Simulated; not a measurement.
**Ti3Sb (Pm-3n): relaxation for a chemical potential**

Aim: the relaxed structure and energy per atom of Ti3Sb (Pm-3n), a reference for formation energies.

Method: plane-wave PAW DFT, PBEsol; relaxation of a reference phase for chemical potentials; PAW set soft_1.

## (1) The structure

It takes space group Pm-3n (No. 223, cubic). The conventional cell has a = 5.231 Å, b = 5.231 Å, c = 5.231 Å, α = 90.00°, β = 90.00°, γ = 90.00°. Nearest to Ti lie 2 Ti at 2.62 Å and 4 Sb at 2.92 Å. Nearest to Sb lie 12 Ti at 2.92 Å. Farther neighbours are not listed.

## (2) Reference phase

Cell and atoms are relaxed together, until forces and stress fall under their thresholds.

File pbesol/input.yaml:

```yaml
crystal:
  lattice:
    - [5.2309589, 0.0, 0.0]
    - [0.0, 5.2309589, 0.0]
    - [0.0, 0.0, 5.2309589]
  atoms:
    - { symbol: Ti, position: [0.5, 0.25, 0.0], spin: 0.7 }
    - { symbol: Ti, position: [0.5, 0.75, 0.0], spin: 0.7 }
    - { symbol: Ti, position: [0.25, 0.0, 0.5], spin: 0.7 }
    - { symbol: Ti, position: [0.75, 0.0, 0.5], spin: 0.7 }
    - { symbol: Ti, position: [0.0, 0.5, 0.25], spin: 0.7 }
    - { symbol: Ti, position: [0.0, 0.5, 0.75], spin: 0.7 }
    - { symbol: Sb, position: [0.5, 0.5, 0.5] }
    - { symbol: Sb, position: [0.0, 0.0, 0.0] }
magnetization:
  spin_polarized: true
basis:
  ecutwfc: 420
  xc_grid: 2
hamiltonian:
  xc: pbesol
  pseudopotentials: { kind: paw, paw: { folder: soft_1 }, xc_functional: pbe }
kpoints:
  mp_grid: { grid: [8, 8, 8] }
scf:
  occupations: { method: fermi_dirac, width: 0.05 }
  max_iter: 150
output:
  forces: true
  stress: true
relax:
  f_tol: 0.01
  max_steps: 60
  cell: {}
checkpoint:
  write: "../pbesol.run"
  compress: false
  write_wavefunctions: false
  write_every: 100000
```

On the command line:

```
$ dft run input.yaml --threads 4 --pin off --max-ram 6594MiB --backend cpu --events-out ev --progress --plain --runs-dir out
```

Numbers of over 12 decimals in the logs are rounded to 6 here.

The program printed:

```text
[... repeated set-up lines and file paths are left out, and long positions are rounded to six places ...]
Engine: dft, aarch64-unknown-linux-gnu
Pseudopotentials: kind: paw
Pseudopotential: Ti, paw, valence charge 12, recommended cutoff 420 eV (normal), soft_1/Ti.paw
Pseudopotential: Sb, paw, valence charge 15, recommended cutoff 420 eV (normal), soft_1/Sb.paw
Functional definition: PBEsol
  exchange = pbesol_x
  correlation = pbesol_c
Crystal: 8 atoms, lattice volume = 143.134 Å³
Basis set: ecut = 420 eV, 2801 PW (Γ), exchange–correlation on 72×72×72 points (8 copies of the dense FFT grid, shifted against one another)
Bands: 64, of which v1, the nominal top of the filled ones, is band 51 counted from 1 (50 counted from 0)
Symmetry: 48 space group operations
Space group: Pm-3n (ITA 223), of the structure as read, at distance tolerance 5.2e-5 Å
Magnetic group: BNS 223.104 (UNI 1606), of the structure as read, at distance tolerance 5.2e-5 Å
k-points: 35 of 512
Non-local potential: Ti, projectors of the file, l = 0: 3, l = 1: 2, l = 2: 3, l = 3: 1
Non-local potential: Sb, projectors of the file, l = 0: 2, l = 1: 2, l = 2: 2, l = 3: 1
PAW form: soft (Blöchl's): semilocal exchange-correlation on the pseudo side does not see the compensation charge
PAW frozen core: Ti, regenerated for the run's functional, and the local potential with it (the file was generated under x = pbe(κ = 0.804, μ = 0.219515), c = pbe(β = 0.066725))
PAW frozen core: Sb, regenerated for the run's functional, and the local potential with it (the file was generated under x = pbe(κ = 0.804, μ = 0.219515), c = pbe(β = 0.066725))
PAW one-centre angular grid: Ti, 590 points (default); XC on 64 Gauss nodes
PAW one-centre angular grid: Sb, 590 points (default); XC on 64 Gauss nodes
Initial density: superposition of atomic densities (chi_scale 0.1, normalization cell, long waves kept (reshape's long-wave potential 0.00 eV rms))
Starting moments: Σ|m| = 4.2 μB on 6 of 8 sites
Initial wavefunctions: pseudopotential atomic-orbital guess
Functional: x = pbesol(κ = 0.804, μ = 0.123457), c = pbesol(β = 0.046)
SCF iter   1: F=—  HF=-27662.478735 eV  |F-HF|=—  |Δ(HF+E_count)|=         —  Δρ=2.66e-2 (↑2.66e-2 ↓2.15e-2)  dr2=5.67e0  dr2_m=1.65e-1  M=3.475 μB ∫|m|=3.526 μB  β_m=0.30  ethr=3.10e-3  ⟨swp⟩=6.0  Hψ=15084  notcnv=0
Mixer restart at iter 1: flushing history
preconditioner: auto → Kerker (q_TF=auto, 2.579 Å⁻¹)  [metal: Δε(μ)=0.002 eV  Ē_g=4.881 eV  σ=0.050 eV  W_gap=0.01  n_scr=32 (ndim 8)  ℏωp=18.1 eV  f_vac=0.000  D(μ)=9.90/eV (n_scr^D=92)]
spin=Collinear: Kerker preconditioning applied to the charge; magnetization (m = ρ↑ − ρ↓) channel mixes plain (no charge-response kernel on spin).
SCF iter   2: F=—  HF=-27663.058722 eV  |F-HF|=—  |Δ(HF+E_count)|=   5.80e-1  Δρ=2.09e-2 (↑2.09e-2 ↓1.71e-2)  dr2=3.60e0  dr2_m=9.57e-2  M=3.432 μB ∫|m|=3.478 μB  β_m=0.65  ethr=3.10e-3  ⟨swp⟩=2.0  Hψ=5529  notcnv=0  defer=40
SCF iter   3: F=—  HF=-27663.133508 eV  |F-HF|=—  |Δ(HF+E_count)|=   7.48e-2  Δρ=3.47e-3 (↑2.57e-3 ↓3.47e-3)  dr2=3.96e-2  dr2_m=7.66e-3  M=2.996 μB ∫|m|=3.038 μB  β_m=0.72  ethr=3.10e-3  ⟨swp⟩=3.0  Hψ=7408  notcnv=0  defer=223
SCF iter   4: F=—  HF=-27663.173567 eV  |F-HF|=—  |Δ(HF+E_count)|=         —  Δρ=6.52e-3 (↑6.52e-3 ↓5.48e-3)  dr2=4.55e-3  dr2_m=4.58e-2  M=2.061 μB ∫|m|=2.113 μB  β_m=0.72  ethr=3.88e-5  ⟨swp⟩=3.1  Hψ=8325  notcnv=0  defer=171
Mixer restart at iter 4: flushing history
SCF iter   5: F=—  HF=-27663.200898 eV  |F-HF|=—  |Δ(HF+E_count)|=   2.73e-2  Δρ=4.57e-3 (↑4.57e-3 ↓4.47e-3)  dr2=1.34e-3  dr2_m=2.63e-2  M=1.616 μB ∫|m|=1.659 μB  β_m=0.46  ethr=4.46e-6  ⟨swp⟩=2.0  Hψ=8590  notcnv=0  defer=171
SCF iter   6: F=—  HF=-27663.213200 eV  |F-HF|=—  |Δ(HF+E_count)|=   1.23e-2  Δρ=2.83e-3 (↑2.83e-3 ↓2.44e-3)  dr2=6.13e-4  dr2_m=9.01e-3  M=0.965 μB ∫|m|=0.991 μB  β_m=0.75  ethr=1.32e-6  ⟨swp⟩=3.0  Hψ=8717  notcnv=0  defer=171
SCF iter   7: F=—  HF=-27663.217028 eV  |F-HF|=—  |Δ(HF+E_count)|=   3.83e-3  Δρ=7.02e-4 (↑3.58e-4 ↓7.02e-4)  dr2=7.83e-4  dr2_m=1.32e-4  M=0.080 μB ∫|m|=0.084 μB  β_m=0.88  ethr=6.01e-7  ⟨swp⟩=3.0  Hψ=9860  notcnv=0  defer=171
SCF iter   8: F=—  HF=-27663.218456 eV  |F-HF|=—  |Δ(HF+E_count)|=   1.43e-3  Δρ=2.20e-4 (↑1.30e-4 ↓2.20e-4)  dr2=1.39e-4  dr2_m=8.57e-6  M=0.009 μB ∫|m|=0.012 μB  β_m=0.94  ethr=6.01e-7  ⟨swp⟩=2.1  Hψ=7938  notcnv=0  defer=171
SCF iter   9: F=—  HF=-27663.218446 eV  |F-HF|=—  |Δ(HF+E_count)|=   1.03e-5  Δρ=8.80e-5 (↑4.47e-5 ↓8.80e-5)  dr2=8.88e-6  dr2_m=4.48e-6  M=0.015 μB ∫|m|=0.015 μB  β_m=0.95  ethr=1.36e-7  ⟨swp⟩=2.0  Hψ=5248  notcnv=0  defer=171
SCF iter  10: F=—  HF=-27663.218435 eV  |F-HF|=—  |Δ(HF+E_count)|=   1.04e-5  Δρ=2.76e-5 (↑1.29e-5 ↓2.76e-5)  dr2=5.69e-7  dr2_m=4.50e-7  M=0.003 μB ∫|m|=0.003 μB  β_m=0.97  ethr=8.70e-9  ⟨swp⟩=2.1  Hψ=6743  notcnv=0  defer=171
SCF iter  11: F=—  HF=-27663.218436 eV  |F-HF|=—  |Δ(HF+E_count)|=   4.42e-7  Δρ=6.94e-6 (↑4.82e-6 ↓6.94e-6)  dr2=4.40e-8  dr2_m=3.41e-8  M=-0.000 μB ∫|m|=0.001 μB  β_m=0.99  ethr=5.58e-10  ⟨swp⟩=2.0  Hψ=7141  notcnv=0  defer=171
SCF iter  12: F=—  HF=-27663.218436 eV  |F-HF|=—  |Δ(HF+E_count)|=   4.84e-8  Δρ=1.41e-6 (↑6.46e-7 ↓1.41e-6)  dr2=1.19e-9  dr2_m=9.55e-10  M=0.000 μB ∫|m|=0.000 μB  β_m=0.99  ethr=4.31e-11  ⟨swp⟩=2.0  Hψ=7983  notcnv=0  defer=171
SCF iter  13: F=-27663.218436 eV  HF=-27663.218436 eV  |F-HF|=1.02e-10  |Δ(HF+E_count)|=   2.57e-9  Δρ=3.26e-7 (↑3.26e-7 ↓2.04e-7)  dr2=2.22e-10  dr2_m=3.40e-11  M=0.000 μB ∫|m|=0.000 μB  ethr=1.17e-12  ⟨swp⟩=1.0  Hψ=12935  notcnv=0
WARN: the starting moments were not kept: the SCF closed with an absolute magnetisation of 7.3e-5 μB, where they sum to 4.2 μB in size (6 sites). That is at most 0.1 of that sum. [...]
SCF 1 converged in 13 iterations: F = -27663.218436 eV  dr2 = 2.22e-10
  greatest PAW one-centre occupation: 0.998 electrons in one spin orbital (limit 2), on the Ti atom at site 3 (counted from 0), in its partial waves of l = 0
relax step   1: F+E_penalty+E_count = -27663.21843595 eV  Δ(F+E_penalty+E_count) = +0.000e0 eV  max|allowed force component| = 8.818e-18 eV/Å  Δτ_max = 0.0000 Å  P = -5.426 GPa  Ω = 143.134 Å³  (13 SCF iters, dr2 threshold 1.00e-7 eV, accepted)
[... the SCF cycles and remarks between the steps are left out from here to the last step ...]
relax step   2: F+E_penalty+E_count = -27663.01649867 eV  Δ(F+E_penalty+E_count) = +2.019e-1 eV  max|allowed force component| = 1.814e-17 eV/Å  Δτ_max = 0.0000 Å  P = +11.186 GPa  Ω = 126.939 Å³  energy of the carried Pulay correction = +3.589e-3 eV  (9 SCF iters, dr2 threshold 8.00e-7 eV, rejected (line search))
relax step   3: F+E_penalty+E_count = -27663.33180795 eV  Δ(F+E_penalty+E_count) = -1.134e-1 eV  max|allowed force component| = 2.226e-17 eV/Å  Δτ_max = 0.0000 Å  P = -0.679 GPa  Ω = 137.409 Å³  energy of the carried Pulay correction = +1.221e-3 eV  (12 SCF iters, accepted)
relax step   4: F+E_penalty+E_count = -27663.33351423 eV  Δ(F+E_penalty+E_count) = -1.706e-3 eV  max|allowed force component| = 6.368e-17 eV/Å  Δτ_max = 0.0000 Å  P = +0.053 GPa  Ω = 136.628 Å³  energy of the carried Pulay correction = +1.392e-3 eV  (7 SCF iters, dr2 threshold 8.00e-7 eV, accepted)
relax step   5: F+E_penalty+E_count = -27663.33351145 eV  Δ(F+E_penalty+E_count) = +2.778e-6 eV  max|allowed force component| = 4.012e-17 eV/Å  Δτ_max = 0.0000 Å  P = +0.001 GPa  Ω = 136.683 Å³  energy of the carried Pulay correction = +1.380e-3 eV  (7 SCF iters, dr2 threshold 7.04e-9 eV, accepted)
Initial wavefunctions: pseudopotential atomic-orbital guess (no wavefunctions were taken with the density)
iter 1 solved again at ethr=3.46e-7 eV; its pass at ethr=3.10e-3 eV (dr2=3.53e-4 eV) is discarded
SCF iter   1: F=—  HF=-27663.331865 eV  |F-HF|=—  |Δ(HF+E_count)|=         —  Δρ=2.28e-5 (↑2.28e-5 ↓2.28e-5)  dr2=1.05e-6  dr2_m=2.32e-13  M=0.000 μB ∫|m|=0.000 μB  β_m=0.65  ethr=3.46e-7  ⟨swp⟩=3.1  Hψ=25738  notcnv=0
SCF iter   2: F=—  HF=-27663.331869 eV  |F-HF|=—  |Δ(HF+E_count)|=   4.94e-6  Δρ=7.73e-6 (↑7.73e-6 ↓7.73e-6)  dr2=6.74e-8  dr2_m=7.90e-14  M=0.000 μB ∫|m|=0.000 μB  β_m=0.59  ethr=1.02e-9  ⟨swp⟩=2.0  Hψ=6657  notcnv=0
SCF iter   3: F=—  HF=-27663.331872 eV  |F-HF|=—  |Δ(HF+E_count)|=   2.79e-6  Δρ=3.07e-6 (↑3.06e-6 ↓3.07e-6)  dr2=4.33e-8  dr2_m=2.54e-14  M=0.000 μB ∫|m|=0.000 μB  β_m=0.80  ethr=6.61e-11  ⟨swp⟩=2.2  Hψ=8028  notcnv=0
SCF iter   4: F=—  HF=-27663.331873 eV  |F-HF|=—  |Δ(HF+E_count)|=   7.67e-7  Δρ=1.60e-6 (↑1.60e-6 ↓1.60e-6)  dr2=1.24e-8  dr2_m=4.88e-15  M=0.000 μB ∫|m|=0.000 μB  β_m=0.90  ethr=4.24e-11  ⟨swp⟩=3.0  Hψ=9104  notcnv=0
SCF iter   5: F=—  HF=-27663.331873 eV  |F-HF|=—  |Δ(HF+E_count)|=   5.92e-8  Δρ=2.69e-7 (↑2.69e-7 ↓2.68e-7)  dr2=5.23e-10  dr2_m=7.33e-16  M=0.000 μB ∫|m|=0.000 μB  β_m=0.92  ethr=1.22e-11  ⟨swp⟩=2.9  Hψ=9706  notcnv=0
SCF iter   6: F=—  HF=-27663.331873 eV  |F-HF|=—  |Δ(HF+E_count)|=   3.02e-9  Δρ=4.11e-8 (↑4.06e-8 ↓4.11e-8)  dr2=5.53e-12  dr2_m=5.35e-16  M=0.000 μB ∫|m|=0.000 μB  β_m=0.96  ethr=1.00e-12  ⟨swp⟩=2.0  Hψ=5688  notcnv=0
SCF iter   7: F=-27663.331873 eV  HF=-27663.331873 eV  |F-HF|=1.46e-11  |Δ(HF+E_count)|=  1.46e-11  Δρ=4.86e-8 (↑4.86e-8 ↓4.83e-8)  dr2=1.48e-11  dr2_m=7.05e-17  M=0.000 μB ∫|m|=0.000 μB  ethr=1.00e-12  ⟨swp⟩=2.4  Hψ=12466  notcnv=0
the starting moments were not kept: the SCF closed with an absolute magnetisation of 1.4e-7 μB, where they sum to 4.2 μB in size (6 sites). That is at most 0.1 of that sum. [...]
SCF 6 converged in 7 iterations: F = -27663.331873 eV  dr2 = 1.48e-11
relax step   6: F+E_penalty+E_count = -27663.33187309 eV  Δ(F+E_penalty+E_count) = +1.638e-3 eV  max|allowed force component| = 1.576e-17 eV/Å  Δτ_max = 0.0000 Å  P = +0.012 GPa  Ω = 136.683 Å³  stress off target by 1.21e-2 GPa  SCF on the basis re-selected at this cell (its energy is not comparable with the rows above)  (7 SCF iters)
basis re-selected at this cell: Δ(F+E_penalty+E_count) = +1.638e-3 eV, ΔP = +0.011 GPa vs the last step (what re-selecting the basis moved, of the pressure what is left beyond the Pulay correction that the steps carried, after the strain that the cell walked [...]
SCF converged after 7 iterations
Magnetization: 0.0000 μB (51.0000 up, 51.0000 down)
Absolute magnetization: 0.0000 μB (∫|ρ↑−ρ↓|, with the PAW one-centre terms)
Spin contamination: 0.0000 ħ² per cell (⟨S²⟩ above its minimum at these occupations)
Per-site moments (μB) at R_I (Å): [(1.586594779754234e-8, 1.062425), (1.5865948061228244e-8, 1.062425), (1.5865948476737325e-8, 1.062425), [... 5 left out ...]
Free energy (F): -27663.331873 eV
Harris-Foulkes:  -27663.331873 eV  (|F-HF|=1.46e-11)
Internal energy: -27663.219879 eV  (E = F + TS)
E sigma→0 (E₀):  -27663.275876 eV
Entropy (-TS):   -0.111994 eV (-13.999 meV/atom)
Fermi energy:    15.052172 eV
--- Per-component energies (eV) ---
  E_band       = -995.764003
  E_kinetic    = 2029.781500
  E_local      = -7412.240501  (includes V_loc(G=0)·N_el)
  E_nonlocal   = 1165.809402
  E_hartree    = 3026.402411
  E_xc         = -892.020327
  E_vxc        = -1057.652829  (∫ρ·V_xc dr)
  E_paw        = -15050.948081  (= ΣΔE_a)
  E_vpaw       = -1774.266474  (= ΣTr[D̂ρ^β])
  E_aug_tail   = -0.000178  (compensation charges beyond the density's cutoff)
  E_ewald      = -10531.504122
  E_core_change = 1.500017  (= ΣΔE_core)
  E_smearing   = -0.111994  (= −TS)
  E_closure    = -0.000000  (closes the sum)
  Σ components = -27663.331873   (vs F -27663.331873, Δ=0.00e0)
--- Forces (eV/Å), atoms counted from 1 ---
  atom   1  Ti     0.00000000     0.00000000    -0.00000000
  atom   2  Ti    -0.00000000    -0.00000000     0.00000000
  atom   3  Ti    -0.00000000    -0.00000000     0.00000000
  atom   4  Ti     0.00000000     0.00000000    -0.00000000
  atom   5  Ti    -0.00000000     0.00000000    -0.00000000
  atom   6  Ti     0.00000000    -0.00000000     0.00000000
  atom   7  Sb    -0.00000000    -0.00000000    -0.00000000
  atom   8  Sb    -0.00000000     0.00000000     0.00000000
  max |Σ_I F_I| component: 1.27e-17 eV/Å
--- Stress (GPa, compression-positive) ---
        0.012147      -0.000000      -0.000000
       -0.000000       0.012147      -0.000000
       -0.000000      -0.000000       0.012147
  P = ⅓ Tr σ = 0.0121 GPa (0.121 kbar)
--- Relaxed structure (5 steps of the walk, 4 accepted, 1 SCFs on fresh bases) ---
  F+E_penalty+E_count = -27663.33187309 eV   max|allowed force component| = 1.576e-17 eV/Å   (the final SCF, on the basis selected at the relaxed cell)
  cell:  # Å, volume = 136.6826 Å³
    - [5.151153, 0, 0]
    - [0, 5.151153, 0]
    - [0, 0, 5.151153]
  atoms:
    - { symbol: Ti, position: [0.5, 0.25, 0] }
    - { symbol: Ti, position: [0.5, 0.75, 0] }
    - { symbol: Ti, position: [0.25, 0, 0.5] }
    - { symbol: Ti, position: [0.75, 0, 0.5] }
    - { symbol: Ti, position: [0, 0.5, 0.25] }
    - { symbol: Ti, position: [0, 0.5, 0.75] }
    - { symbol: Sb, position: [0.5, 0.5, 0.5] }
    - { symbol: Sb, position: [0, 0, 0] }
```

Run time: 86 s. Hardware: 4 threads of Arm Neoverse V1, shared host; peak memory 0.85 GiB; 5.6 min of CPU time.

Step by step:

```csv
step,energy less that of the first step (eV),largest force component (eV/Å),pressure (GPa),volume (Å³)
1,0.0000,0.0000,-5.43,143.13
2,0.2019,0.0000,11.19,126.94
3,-0.1134,0.0000,-0.68,137.41
4,-0.1151,0.0000,0.05,136.63
5,-0.1151,0.0000,0.00,136.68
6*,-0.1134,0.0000,0.01,136.68
```

Relaxation steps marked * repeat the geometry before them on a plane-wave basis chosen anew for their cell, so energy and pressure can jump there. Relaxation step 2 was tried and not accepted.

The run keeps the 48 symmetry operations that it works with, so distortions that break them were not tested.

```
conventional cell, symmetrised  before  after  change
                         a (Å)   5.231  5.151  -1.5 %
                         b (Å)   5.231  5.151  -1.5 %
                         c (Å)   5.231  5.151  -1.5 %
              volume (Å³/atom)   17.89  17.09  -4.5 %
```

The relaxed structure:

```xyz
8
Lattice="5.1512 0.0000 0.0000 0.0000 5.1512 0.0000 0.0000 0.0000 5.1512" Properties=species:S:1:pos:R:3 pbc="T T T"
Ti    2.5756    1.2878    0.0000
Ti    2.5756    3.8634    0.0000
Ti    1.2878    0.0000    2.5756
Ti    3.8634    0.0000    2.5756
Ti    0.0000    2.5756    1.2878
Ti    0.0000    2.5756    3.8634
Sb    2.5756    2.5756    2.5756
Sb    0.0000    0.0000    0.0000
```

Numbers from this step:

```
spin contamination                    : 2.84e-14
energy per atom on the program's zero : -3457.9095 eV
```

The relaxation ends with a pressure of 0.01 GPa. No moment survives the cycle: this start ends non-magnetic.

## (3) Outcome

- formation energy from Ti (hcp) and Sb (A7 rhombohedral): -0.443 eV/atom
- volume per atom, start and end: 17.89 and 17.09 Å³
- cell vectors at the end, lengths: 5.151, 5.151, 5.151 Å
- total moment per atom: 0.00 μB

**Reading.** The cell shrank by 4.5 % in volume. The energy per atom is on the program's own zero and has a meaning only in differences between runs alike. One magnetic start was tried, so a lower magnetic order may exist. More than half of the starting moments were lost; a state of higher spin may be the true one.

[Logs are printed without paths, hosts, clocks, repeated set-up lines and the standing remarks that a program may print on its own settings, such as how far it seeks lower states.]

[Elemental Th, Pa, Ac and Ra were run at their measured lattice, without relaxation.]

[Hosts, paths, dates, database ids (printed as entryN), source tags and the programs' standing remarks are cut or masked in the printed files.]
